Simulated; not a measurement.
# Calculated records

```
LaFeSi: parallel and opposed starts
1.0
     4.14043    0.00000    0.00000
     0.00000    4.14043    0.00000
     0.00000    0.00000    7.30625
La Fe Si
2 2 2
Direct
  0.50000 0.00000 0.68813
  0.00000 0.50000 0.31187
  0.00000 0.00000 0.00000
  0.50000 0.50000 0.00000
  0.50000 0.00000 0.16567
  0.00000 0.50000 0.83433
# method: PBEsol; plane-wave spin-polarised DFT, collinear, default PAW files, self-consistent single point (and 1 further level or step)
# program: unnamed code
# settings of one run: cutoff 420 eV, 8×8×6 k-mesh, Fermi-Dirac occupations, smearing width 0.1 eV, search for lower states off, start orbitals atoms, PAW set soft 2
# cost: 2 runs, 52 s in all on 4 threads of Intel Xeon Platinum 8488C (Sapphire Rapids), shared host (the runs of this entry)
# notes: The program’s warnings: seeded moment not kept. Functional: PBEsol. The cell is a computed entry of a database, at its computed volume; whether it is the phase that this substance takes at low temperature was not checked, so the results belong to this structure alone. The program’s own search for lower states was off in the run that this rests on.
# lowest state found: non-magnetic
# starts that kept a moment: 0 of 2
```

[Logs and program files are shortened in this print: banners, set-up blocks, solver, clock and traceback lines can be left out without a mark of their own.]

[Logs are printed without paths, hosts, clocks, repeated set-up lines and the standing remarks that a program may print on its own settings, such as how far it seeks lower states.]

[Hosts, paths, dates, database ids (printed as entryN), source tags and the programs' standing remarks are cut or masked in the printed files.]

[Where a cell is said to come from a database of computed structures, the database is the Materials Project.]
